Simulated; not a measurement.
# MgSc2S4 (Fd-3m): S_i (4-fold void), q = −2, part 2 of 3

One charge state (−2) of a self-interstitial in MgSc2S4 (Fd-3m), run in a cell of 56 host atoms with 1 S put in.

Plane-wave PAW DFT, PBEsol; relaxation and single points of a defect supercell at fixed charge in a uniform background.

So far. Step 2 (Relaxing the atoms, PBEsol): After 60 cycles the residual stands at 0.020, against 0.043 at cycle 31 and a least value of 0.020. The cap of 60 cycles in the input ended the loop.

### 3. Geometry

Level of this step: plane-wave PAW DFT, PBEsol; relaxation of all atoms of a defect supercell at fixed charge in a uniform background.

Random displacements of about 0.05 Å break the site symmetry at the start, so that the relaxation can reach a distorted minimum if there is one. Forces are taken at one point at (¼, ¼, ¼). The cell holds 2 electrons more than the neutral one, with a uniform background that keeps it neutral on the whole.

The mend: a small smearing, so that levels that cross can share an electron.

Input file qm2.relax_smeared/input.yaml:

```yaml
crystal:
  lattice:
    - [10.58071308, 0.0, 0.0]
    - [0.0, 10.58071308, 0.0]
    - [0.0, 0.0, 10.58071308]
  atoms:
    - { symbol: Mg, position: [0.0, 0.0, 0.0] }
    - { symbol: Mg, position: [0.0, 0.5, 0.5] }
    - { symbol: Mg, position: [0.5, 0.0, 0.5] }
    - { symbol: Mg, position: [0.5, 0.5, 0.0] }
    - { symbol: Mg, position: [0.25, 0.25, 0.25] }
    - { symbol: Mg, position: [0.25, 0.75, 0.75] }
    - { symbol: Mg, position: [0.75, 0.25, 0.75] }
    - { symbol: Mg, position: [0.75, 0.75, 0.25] }
    - { symbol: Sc, position: [0.125, 0.125, 0.625] }
    - { symbol: Sc, position: [0.125, 0.625, 0.125] }
    - { symbol: Sc, position: [0.625, 0.125, 0.125] }
    - { symbol: Sc, position: [0.625, 0.625, 0.625] }
    - { symbol: Sc, position: [0.375, 0.375, 0.625] }
    - { symbol: Sc, position: [0.375, 0.875, 0.125] }
    - { symbol: Sc, position: [0.875, 0.375, 0.125] }
    - { symbol: Sc, position: [0.875, 0.875, 0.625] }
    - { symbol: Sc, position: [0.375, 0.125, 0.875] }
    - { symbol: Sc, position: [0.375, 0.625, 0.375] }
    - { symbol: Sc, position: [0.875, 0.125, 0.375] }
    - { symbol: Sc, position: [0.875, 0.625, 0.875] }
    - { symbol: Sc, position: [0.125, 0.375, 0.875] }
    - { symbol: Sc, position: [0.125, 0.875, 0.375] }
    - { symbol: Sc, position: [0.625, 0.375, 0.375] }
    - { symbol: Sc, position: [0.625, 0.875, 0.875] }
    - { symbol: S, position: [0.38308278, 0.11691722, 0.11691722] }
    - { symbol: S, position: [0.38308278, 0.61691722, 0.61691722] }
    - { symbol: S, position: [0.88308278, 0.11691722, 0.61691722] }
    - { symbol: S, position: [0.88308278, 0.61691722, 0.11691722] }
    - { symbol: S, position: [0.36691722, 0.36691722, 0.86691722] }
    - { symbol: S, position: [0.36691722, 0.86691722, 0.36691722] }
    - { symbol: S, position: [0.86691722, 0.36691722, 0.36691722] }
    - { symbol: S, position: [0.86691722, 0.86691722, 0.86691722] }
    - { symbol: S, position: [0.36691722, 0.13308278, 0.63308278] }
    - { symbol: S, position: [0.36691722, 0.63308278, 0.13308278] }
    - { symbol: S, position: [0.86691722, 0.13308278, 0.13308278] }
    - { symbol: S, position: [0.86691722, 0.63308278, 0.63308278] }
    - { symbol: S, position: [0.11691722, 0.11691722, 0.38308278] }
    - { symbol: S, position: [0.11691722, 0.61691722, 0.88308278] }
    - { symbol: S, position: [0.61691722, 0.11691722, 0.88308278] }
    - { symbol: S, position: [0.61691722, 0.61691722, 0.38308278] }
    - { symbol: S, position: [0.38308278, 0.38308278, 0.38308278] }
    - { symbol: S, position: [0.38308278, 0.88308278, 0.88308278] }
    - { symbol: S, position: [0.88308278, 0.38308278, 0.88308278] }
    - { symbol: S, position: [0.88308278, 0.88308278, 0.38308278] }
    - { symbol: S, position: [0.13308278, 0.36691722, 0.63308278] }
    - { symbol: S, position: [0.13308278, 0.86691722, 0.13308278] }
    - { symbol: S, position: [0.63308278, 0.36691722, 0.13308278] }
    - { symbol: S, position: [0.63308278, 0.86691722, 0.63308278] }
    - { symbol: S, position: [0.13308278, 0.13308278, 0.86691722] }
    - { symbol: S, position: [0.13308278, 0.63308278, 0.36691722] }
    - { symbol: S, position: [0.63308278, 0.13308278, 0.36691722] }
    - { symbol: S, position: [0.63308278, 0.63308278, 0.86691722] }
    - { symbol: S, position: [0.11691722, 0.38308278, 0.11691722] }
    - { symbol: S, position: [0.11691722, 0.88308278, 0.61691722] }
    - { symbol: S, position: [0.61691722, 0.38308278, 0.61691722] }
    - { symbol: S, position: [0.61691722, 0.88308278, 0.11691722] }
    - { symbol: S, position: [0.161988, 0.125, 0.088012] }
  host:
    repeats: [1, 1, 1]
    atoms:
      - { symbol: Mg, position: [0.0, 0.0, 0.0] }
      - { symbol: Mg, position: [0.0, 0.5, 0.5] }
      # ... 54 more atoms of the perfect host
total_charge: -2
basis:
  ecutwfc: 420
  xc_grid: 2
hamiltonian:
  xc: pbesol
kpoints:
  mp_grid: { grid: [1, 1, 1], shift: [0.25, 0.25, 0.25] }
scf:
  occupations: { method: fermi_dirac, width: 0.01 }
  max_iter: 60
output:
  forces: true
  charged_corrections:
    epsilon: 6.61
    static_epsilon: 15.67
    defect_position: [0.161988, 0.125, 0.088012]
relax:
  f_tol: 0.02
  max_steps: 80
  random_displacement: { amplitude: 0.05, seed: 8783 }
checkpoint:
  write: "../qm2.relax_smeared.run"
  compress: false
  write_wavefunctions: true
  write_every: 100000
```

Run with:

```
dft run input.yaml --threads 4 --pin off --max-ram 14131MiB --backend cpu --events-out ev --progress --plain --runs-dir out
```

Numbers of over 12 decimals in the logs are rounded to 6 here.

The program printed:

```text
[...]
Crystal: 57 atoms, lattice volume = 1184.527 Å³
Basis set: ecut = 420 eV, 23031 PW (Γ), exchange–correlation on 144×144×144 points (8 copies of the dense FFT grid, shifted against one another)
Bands: 285, of which v1, the nominal top of the filled ones, is band 228 counted from 1 (227 counted from 0)
Symmetry: 1 space group operations
k-points: 1
[...]
SCF iter   1: F=—  HF=-78362.760726 eV  |F-HF|=—  |Δ(HF+E_count)|=         —  Δρ=1.38e-2  dr2=6.91e0  ethr=1.77e-3  ⟨swp⟩=6.0  Hψ=1162  notcnv=0  defer=9
[...]
SCF iter  14: F=-78361.570164 eV  HF=-78361.570170 eV  |F-HF|=6.21e-6  |Δ(HF+E_count)|=   1.33e-6  Δρ=1.63e-5  dr2=7.42e-6  ethr=2.19e-9  ⟨swp⟩=4.0  Hψ=831  notcnv=0
SCF 1 converged in 14 iterations: F = -78361.570164 eV  dr2 = 7.42e-6
[...]
relax step   1: F+E_penalty+E_count = -78361.57016389 eV  Δ(F+E_penalty+E_count) = +0.000e0 eV  max|allowed force component| = 2.945e0 eV/Å  Δτ_max = 0.0000 Å  (14 SCF iters, dr2 threshold 1.00e-5 eV, accepted)
[... the SCF cycles and remarks between the steps are left out from here to the last step ...]
relax step   2: F+E_penalty+E_count = -78363.23813345 eV  Δ(F+E_penalty+E_count) = -1.668e0 eV  max|allowed force component| = 2.249e0 eV/Å  Δτ_max = 0.1948 Å  (8 SCF iters, dr2 threshold 1.00e-4 eV, accepted)
relax step   3: F+E_penalty+E_count = -78364.28969578 eV  Δ(F+E_penalty+E_count) = -1.052e0 eV  max|allowed force component| = 1.002e0 eV/Å  Δτ_max = 0.1967 Å  (6 SCF iters, dr2 threshold 1.00e-4 eV, accepted)
relax step   4: F+E_penalty+E_count = -78364.89169196 eV  Δ(F+E_penalty+E_count) = -6.020e-1 eV  max|allowed force component| = 6.368e-1 eV/Å  Δτ_max = 0.1949 Å  (5 SCF iters, dr2 threshold 1.00e-4 eV, accepted)
relax step   5: F+E_penalty+E_count = -78365.05103259 eV  Δ(F+E_penalty+E_count) = -1.593e-1 eV  max|allowed force component| = 4.863e-1 eV/Å  Δτ_max = 0.1094 Å  (5 SCF iters, dr2 threshold 8.05e-5 eV, accepted)
relax step   6: F+E_penalty+E_count = -78365.22990249 eV  Δ(F+E_penalty+E_count) = -1.789e-1 eV  max|allowed force component| = 4.647e-1 eV/Å  Δτ_max = 0.2000 Å  (5 SCF iters, dr2 threshold 9.55e-5 eV, accepted)
relax step   7: F+E_penalty+E_count = -78365.31291884 eV  Δ(F+E_penalty+E_count) = -8.302e-2 eV  max|allowed force component| = 5.541e-1 eV/Å  Δτ_max = 0.1952 Å  (5 SCF iters, dr2 threshold 1.00e-4 eV, accepted)
relax step   8: F+E_penalty+E_count = -78365.45948281 eV  Δ(F+E_penalty+E_count) = -1.466e-1 eV  max|allowed force component| = 2.008e-1 eV/Å  Δτ_max = 0.2000 Å  (5 SCF iters, dr2 threshold 1.00e-4 eV, accepted)
relax step   9: F+E_penalty+E_count = -78365.46016242 eV  Δ(F+E_penalty+E_count) = -6.796e-4 eV  max|allowed force component| = 1.956e-1 eV/Å  Δτ_max = 0.0027 Å  (4 SCF iters, dr2 threshold 5.30e-6 eV, accepted)
relax step  10: F+E_penalty+E_count = -78365.46630287 eV  Δ(F+E_penalty+E_count) = -6.140e-3 eV  max|allowed force component| = 1.576e-1 eV/Å  Δτ_max = 0.0670 Å  (6 SCF iters, dr2 threshold 5.03e-6 eV, accepted)
relax step  11: F+E_penalty+E_count = -78365.47867355 eV  Δ(F+E_penalty+E_count) = -1.237e-2 eV  max|allowed force component| = 8.658e-2 eV/Å  Δτ_max = 0.0392 Å  (5 SCF iters, dr2 threshold 1.61e-5 eV, accepted)
relax step  12: F+E_penalty+E_count = -78365.48167688 eV  Δ(F+E_penalty+E_count) = -3.003e-3 eV  max|allowed force component| = 1.755e-2 eV/Å  Δτ_max = 0.0191 Å  (5 SCF iters, dr2 threshold 2.26e-6 eV, accepted)
iter 1 solved again at ethr=2.41e-10 eV; its pass at ethr=3.10e-3 eV (dr2=1.10e-6 eV) is discarded
[...]
SCF iter   4: F=-78365.481677 eV  HF=-78365.481677 eV  |F-HF|=4.25e-9  |Δ(HF+E_count)|=   4.02e-8  Δρ=1.09e-6  dr2=9.38e-9  ethr=2.19e-11  ⟨swp⟩=4.0  Hψ=836  notcnv=0
SCF 13 converged in 4 iterations: F = -78365.481677 eV  dr2 = 9.38e-9
relax step  13: F+E_penalty+E_count = -78365.48167721 eV  Δ(F+E_penalty+E_count) = -3.320e-7 eV  max|allowed force component| = 1.747e-2 eV/Å  Δτ_max = 0.0000 Å  (4 SCF iters, accepted)
NSCF: frozen V_eff on 1 k-points
the band table was solved once a step of the walk had ended and its energy, with any forces and stress, was formed, with the checks that follow a solve (1087 applications of the Hamiltonian). They found nothing against the state; [...]
SCF converged after 4 iterations
Free energy (F): -78365.481677 eV
[...]
Internal energy: -78365.481677 eV  (E = F + TS)
E sigma→0 (E₀):  -78365.481677 eV
Fermi energy:    7.436860 eV
[...]
--- Forces (eV/Å), atoms counted from 1 ---
  atom   1  Mg     0.00027543    -0.00329334    -0.00370754
  atom   2  Mg    -0.00667023     0.00094589     0.00035719
  [... 2 atoms left out ...]
  atom   5  Mg     0.00073176     0.01731087     0.01682732
  [... 11 atoms left out ...]
  atom  17  Sc     0.00689524     0.00604002    -0.01672016
  [... 7 atoms left out ...]
  atom  25  S     -0.00320924    -0.00015844    -0.00229055
  [... 9 atoms left out ...]
  atom  35  S     -0.00269877     0.00168527     0.00028423
  [... 1 atom left out ...]
  atom  37  S     -0.00021656     0.00175605     0.00037948
  [... 8 atoms left out ...]
  atom  46  S     -0.00039397    -0.00041027    -0.00434962
  [... 2 atoms left out ...]
  atom  49  S     -0.00200929    -0.00496368     0.00172862
  [... 3 atoms left out ...]
  atom  53  S      0.00241233    -0.00194719     0.00040742
  [... 3 atoms left out ...]
  atom  57  S     -0.01089448     0.00763445     0.00799714
  max |Σ_I F_I| component: 1.33e-5 eV/Å
--- Charged-cell corrections in eV (Makov–Payne, q = -2.000 e, ε = 15.670) ---
  F (periodic)     = -78365.481677  (uncorrected; the corrections below are reported, never added to it)
  E_corr1          = +0.492836  (monopole, q²α_M/2εL)
  F Makov-Payne    = -78364.988841  (F + E_corr1; no measured alignment; for a localised charge, not one spread in a band: unchecked)
  no potential alignment in this run, which stands beside a crystal: run the host's input off dft write-host-input, and read the two finished runs by dft place-levels (neither reads a slab, a wire or a sheet, whose cell leaves a vacuum)
--- Band table (eV) ---
[...]
--- Relaxed structure (13 steps of the walk, 13 accepted, 0 SCFs on fresh bases) ---
  F+E_penalty+E_count = -78365.48167721 eV   max|allowed force component| = 1.747e-2 eV/Å
  atoms:
    - { symbol: Mg, position: [0.003985, -0.003004, -0.003000] }
    - { symbol: Mg, position: [-0.004441, 0.501608, 0.501668] }
    [... 2 atoms left out ...]
    - { symbol: Mg, position: [0.250625, 0.238231, 0.238224] }
    [... 11 atoms left out ...]
    - { symbol: Sc, position: [0.353541, 0.130450, 0.903834] }
    [... 7 atoms left out ...]
    - { symbol: S, position: [0.433933, 0.138717, 0.138920] }
    [... 9 atoms left out ...]
    - { symbol: S, position: [0.885469, 0.137329, 0.137408] }
    [... 1 atom left out ...]
    - { symbol: S, position: [0.117087, 0.111101, 0.380518] }
    [... 8 atoms left out ...]
    - { symbol: S, position: [0.105738, 0.841242, 0.147293] }
    [... 2 atoms left out ...]
    - { symbol: S, position: [0.105804, 0.147276, 0.841255] }
    [... 3 atoms left out ...]
    - { symbol: S, position: [0.116974, 0.380509, 0.111174] }
    [... 3 atoms left out ...]
    - { symbol: S, position: [0.201242, 0.075495, 0.075509] }
```

The job ended after 2.5 min (4 threads of Arm Neoverse V2, shared host; peak memory 2.1 GiB; 9.5 min of CPU time).

Relaxation path:

| step | energy less that of the first step (eV) | largest force component (eV/Å) |
| --- | --- | --- |
| 1 | 0.0000 | 2.9451 |
| 2 | -1.6680 | 2.2492 |
| 3 | -2.7195 | 1.0020 |
| 4 | -3.3215 | 0.6368 |
| 5 | -3.4809 | 0.4863 |
| 6 | -3.6597 | 0.4647 |
| 7 | -3.7428 | 0.5541 |
| 8 | -3.8893 | 0.2008 |
| 9 | -3.8900 | 0.1956 |
| 10 | -3.8961 | 0.1576 |
| 11 | -3.9085 | 0.0866 |
| 12 | -3.9115 | 0.0175 |
| 13 | -3.9115 | 0.0175 |

The atoms that moved most (Å, from the sites as typed, ahead of the random displacement, the mean shift of all atoms taken out):

| atom | dx | dy | dz | length |
| --- | --- | --- | --- | --- |
| S57 | 0.414 | -0.522 | -0.137 | 0.680 |
| S25 | 0.537 | 0.233 | 0.228 | 0.628 |
| S49 | -0.290 | 0.152 | -0.277 | 0.429 |
| S46 | -0.290 | -0.269 | 0.145 | 0.422 |
| Sc14 | -0.229 | 0.307 | 0.053 | 0.386 |
| Sc17 | -0.228 | 0.060 | 0.300 | 0.382 |
| Sc11 | 0.301 | -0.089 | -0.095 | 0.328 |
| S35 | 0.195 | 0.047 | 0.041 | 0.205 |

The largest force component ends at 0.0175 eV/Å, within the tolerance of 0.02 eV/Å. The energy fell by 3.91 eV, counted from the randomly displaced start.

Neighbours of S57 at the end:

| atom | distance (Å) |
| --- | --- |
| Mg1 | 2.395 |
| Mg5 | 2.490 |
| Sc17 | 2.497 |
| Sc14 | 2.497 |
| S25 | 2.638 |
| S49 | 2.782 |
| S46 | 2.782 |
| S37 | 3.369 |
| S53 | 3.369 |
| S42 | 3.389 |

(Part 2 of 3 ends here.)

[Logs are printed without paths, hosts, clocks, repeated set-up lines and the standing remarks that a program may print on its own settings, such as how far it seeks lower states.]

[Hosts, paths, dates, database ids (printed as entryN), source tags and the programs' standing remarks are cut or masked in the printed files.]

[A defect's name tells the site on which it was built; relaxed atoms can leave that site.]

[For some hosts the program warned that the k-mesh of the response run may be too coarse for force constants and the static dielectric constant; such warnings are not shown here.]
